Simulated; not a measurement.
# Cl_N in GaN (F-43m): charge-transition levels and formation energies, part 2 of 2

Wanted: the transition levels of a substitutional impurity in GaN (F-43m), from a cell of 54 host atoms with 1 N taken out and 1 Cl put in.

Place-levels on r2SCAN runs: charge-transition levels and formation energies with image-charge correction and potential alignment at the atomic sites; PAW set soft_1.

So far. Step 3 (place-levels, r2SCAN): Under r2SCAN the gap is 2.17 eV, (+2/+1) 2.25 (outside the gap) (with band filling), (+1/0) 3.03 (outside the gap) (with band filling), (0/−1) 2.70 (outside the gap) (with band filling) eV.

**3. place-levels, r2SCAN (continued)**

Levels between the charges placed, in eV above the valence top:

|  | gap (eV) | (+2/+1) | (+1/0) | (0/−1) |
| --- | --- | --- | --- | --- |
| r2SCAN | 2.17 | 2.25 | 3.03 | 2.70 |

Corrections by state:

| charge | moment (μB) | image terms and alignment (eV) | band filling (eV) | ε used | over the lowest of its charge, as the program ranks them, band filling apart (eV) |
| --- | --- | --- | --- | --- | --- |
| +2 | 0.0 | 1.234 | - | 10.56 | 0.000 |
| +1 | 1.0 | 0.461 | -0.569 | 10.56 | 0.000 |
| 0 | 0.0 | 0.000 | -0.461 | - | 0.000 |
| −1 | 1.0 | -0.147 | -1.383 | 10.56 | 0.000 |
| 0 | 2.0 | 0.000 | - | - | 0.410 |

The charged structures listed were also run neutral, and place-levels reads from each pair, by the potential or the spins, how wide the charge is by which they differ; that can be the carrier of either run.

| charge | rms radius (Å) | spread where it is widest against the cell (Å) | wide from (Å) | reading |
| --- | --- | --- | --- | --- |
| +2 | 4.6 | 2.68 | 1.35 | wide |
| +1 | 4.6 | 2.65 | 1.35 | wide |
| −1 | 2.5 | 1.78 | 1.35 | wide |

The neutral runs of these pairs need not share the spin of the lowest neutral state, and very wide values only mean spread over the cell.

From the program's caveats on the states, each cut to its opening words:

- charge +2, +1 (1 μB): it parts from the run at its places by a charge that spreads by about 2.7 Å along one vector (1.3 Å or more is wide), by its potential at epsilon 6, taken for [...]
- charge +2: its alignment with the host at atomic sites is doubtful: the mean over the far sites moves by -0.2063 eV from their farther parts to their nearer, more than [...]
- charge +1 (1 μB): a band-filling correction moves a carrier to the host's band edge, which changes its energy by -0.569 eV
- charge +1 (1 μB): its alignment with the host at atomic sites is doubtful: the mean over the far sites moves by -0.1813 eV from their farther parts to their nearer, more than [...]
- charge +1 (1 μB), −1 (1 μB), 0 (2 μB): flagged: stability check not made
- charge 0: a band-filling correction moves a carrier to the host's band edge, which changes its energy by -0.461 eV
- charge −1 (1 μB): it parts from the run at its places by a charge that spreads by about 1.8 Å along one vector (1.3 Å or more is wide), by its potential at epsilon 6, taken for [...]
- charge −1 (1 μB): a band-filling correction moves a carrier to the host's band edge, which changes its energy by -1.383 eV
- charge −1 (1 μB): its alignment with the host at atomic sites is doubtful: the mean over the far sites moves by +0.0623 eV from their farther parts to their nearer, more than [...]
- charge 0 (2 μB): its alignment with the host at atomic sites is doubtful: the mean over the far sites moves by -0.0994 eV from their farther parts to their nearer, more than [...]
- charge 0 (2 μB): its moments are held at its close (magnetization.spin_locking), by a field of 0.205 eV a Bohr magneton, and its energy and levels are of the state that this [...]

The host's formation energy from the elements is -0.646 eV per atom; it sets how far the chemical potentials can move.

Formation energies (eV), Ga-rich (Δμ(Ga) = 0.00 eV, Δμ(N) = -1.29 eV, Δμ(Cl) = 0.00 eV):

| charge | Fermi level at the valence top | at the conduction bottom |
| --- | --- | --- |
| +2 | -1.66 | 2.68 |
| +1 | 0.59 | 2.76 |
| 0 | 3.62 | 3.62 |
| −1 | 6.32 | 4.15 |

Formation energies (eV), N-rich (Δμ(N) = 0.00 eV, Δμ(Ga) = -1.29 eV, Δμ(Cl) = 0.00 eV):

| charge | Fermi level at the valence top | at the conduction bottom |
| --- | --- | --- |
| +2 | -0.37 | 3.97 |
| +1 | 1.89 | 4.05 |
| 0 | 4.91 | 4.91 |
| −1 | 7.61 | 5.45 |

**4. place-levels, PBEsol**

PBEsol on the same structure is run to see how far the result rests on the functional, though not on the errors that semilocal functionals share.

qm1_M1.pbesol/input.yaml

```yaml
crystal:
  checkpoint: "../qm1_M1.relax.run"
  host: checkpoint
total_charge: -1
basis:
  ecutwfc: 420
  xc_grid: 2
hamiltonian:
  xc: pbesol
  pseudopotentials: { kind: paw, paw: { folder: soft_1 }, xc_functional: pbe }
kpoints:
  mp_grid: { grid: [2, 2, 2], shift: [0.5, 0.5, 0.5] }
magnetization:
  spin_polarized: true
  initial_magnetization: 1
  spin_locking: { lock_magnetization: hard }
scf:
  occupations: { method: fermi_dirac, width: 0.01 }
  max_iter: 100
output:
  forces: true
  eigenvalues: true
  charged_corrections:
    epsilon: 6.0
    static_epsilon: 10.56
    defect_position: [0.416667, 0.416667, 0.416667]
checkpoint:
  write: "../qm1_M1.pbesol.run"
  compress: false
  write_wavefunctions: false
  write_every: 100000
```

Elapsed: 2.1 min, on 4 threads of Intel Xeon Platinum 8259CL at 2.50GHz (Skylake/Cascade Lake), shared host; peak memory 3.8 GiB.

levels.pbesol.yaml

```yaml
host:
  run: host.pbesol.run
  levels_from: { run: edges.pbesol.run }
states: [qm1_M1.pbesol.run, q0.pbesol.run, qp1_M1.pbesol.run, qp2.pbesol.run, q0_M2.pbesol.run]
geometry_from:
  qm1_M1.pbesol.run: qm1_M1.relax.run
  q0.pbesol.run: q0.relax.run
  qp1_M1.pbesol.run: qp1_M1.relax.run
  qp2.pbesol.run: qp2.relax.run
  q0_M2.pbesol.run: q0_M2.relax.run
  host.pbesol.run: host.relax.run
chemical_potentials:
  "N":
    energy: -378.476431
    dataset: "<sha256 of the dataset>"
  Cl:
    energy: -1060.712045
    dataset: "<sha256 of the dataset>"
```

The run is started by

```console
$ dft place-levels levels.pbesol.yaml -- --threads 4 --pin off --max-ram 15073MiB
```

Numbers of over 12 decimals in the logs are rounded to 6 here.

What it wrote:

```text
[...]
formation energy of charge +2: -0.181 eV with the Fermi level at the valence edge
formation energy of charge +1: +1.580 eV with the Fermi level at the valence edge
formation energy of charge 0: +4.126 eV with the Fermi level at the valence edge
formation energy of charge -1: +6.347 eV with the Fermi level at the valence edge
  edges by pbesol of host.levels_from (edges.pbesol.run), its mesh sampled to repeats of 34.99 Å (the valence edge +0.076 eV and the conduction edge -0.665 eV from those of the host's own run), gap 1.704 eV; the host is sampled to repeats of 19.08 Å
[... the lines on each state left out ...]
```

It took 0.57 s on 4 threads.

Under PBEsol the gap is 1.70 eV, (+2/+1) 1.76 (outside the gap) (with band filling), (+1/0) 2.55 (outside the gap) (with band filling), (0/−1) 2.22 (outside the gap) (with band filling) eV; the stage before (r2SCAN) gave a gap of 2.17 eV and levels within 0.49 eV of these.

**5. The ladder**

Levels between neighbouring charges, in eV above each run's own valence top:

|  | gap (eV) | (+2/+1) | (+1/0) | (0/−1) | CPU time a state at this stage (restarts are quicker than cold starts) |
| --- | --- | --- | --- | --- | --- |
| r2SCAN, 2×2×2 shifted mesh | 2.17 | 2.25 | 3.03 | 2.70 | 6.4 min |
| PBEsol on r2SCAN structures, 2×2×2 shifted mesh | 1.70 | 1.76 | 2.55 | 2.22 | 5.9 min |

**6. What came out**

| Property | Result |
| --- | --- |
| gap of the host | 2.17 eV (r2SCAN) |
| level (plus 2/plus 1) | 2.25 eV above the valence top, past the conduction bottom (2.82 eV above the valence top without the band-filling term) |
| level (plus 1/0) | 3.03 eV above the valence top, past the conduction bottom, not a change between lowest states (2.92 eV above the valence top without the band-filling term) |
| level (0/minus 1) | 2.70 eV above the valence top, past the conduction bottom, not a change between lowest states (3.62 eV above the valence top without the band-filling term) |
| lowest of the charges placed, just above the valence top (0.02 eV) | +2 |
| lowest of the charges placed, just below the conduction bottom (0.02 eV) | +2 |
| lowest formation energy at mid-gap of the charges run, Ga-rich | 0.51 eV |
| lowest formation energy at mid-gap of the charges run, N-rich | 1.80 eV |

What this shows: Of the charges placed (−1, 0, +1 and +2), +2 is the lowest from 0.02 eV above the valence top to 0.02 eV below the conduction bottom, a gap of 2.17 eV. Charges above +2 were not placed, so these runs say nothing of levels that involve them. States placed: +2 at 0 μB; +1 at 1 μB; 0 at 0 μB and 2 μB; −1 at 1 μB. Other spin states or structures, where not listed, weren't placed. The program finds carriers beyond a band edge of the host and adds a band-filling term at charge −1 (-1.38 eV), 0 (-0.46 eV) and +1 (-0.57 eV); steps to such a charge show no bound level, and a defect level inside a band would be read the same way. Cl is taken at its element; compounds, which aren't counted here, bound the chemical potentials and would shift these formation energies. The program doubts the alignment of potentials for at least one state, a sign that the cell is small. What this leaves open: r2SCAN makes the gap too small and tends to spread out bound carriers; where a gas molecule sets a chemical potential or the host's formation energy, its binding is uncorrected.

[Logs are printed without paths, hosts, clocks, repeated set-up lines and the standing remarks that a program may print on its own settings, such as how far it seeks lower states.]

[Hosts, paths, dates, database ids (printed as entryN), source tags and the programs' standing remarks are cut or masked in the printed files.]

[Where a table of states has a column of steps, it counts the stored structures, which are thinned; the runs took as many ionic steps or more.]

[A defect's name tells the site on which it was built; relaxed atoms can leave that site.]

[For some hosts the program warned that the k-mesh of the response run may be too coarse for force constants and the static dielectric constant; such warnings are not shown here.]
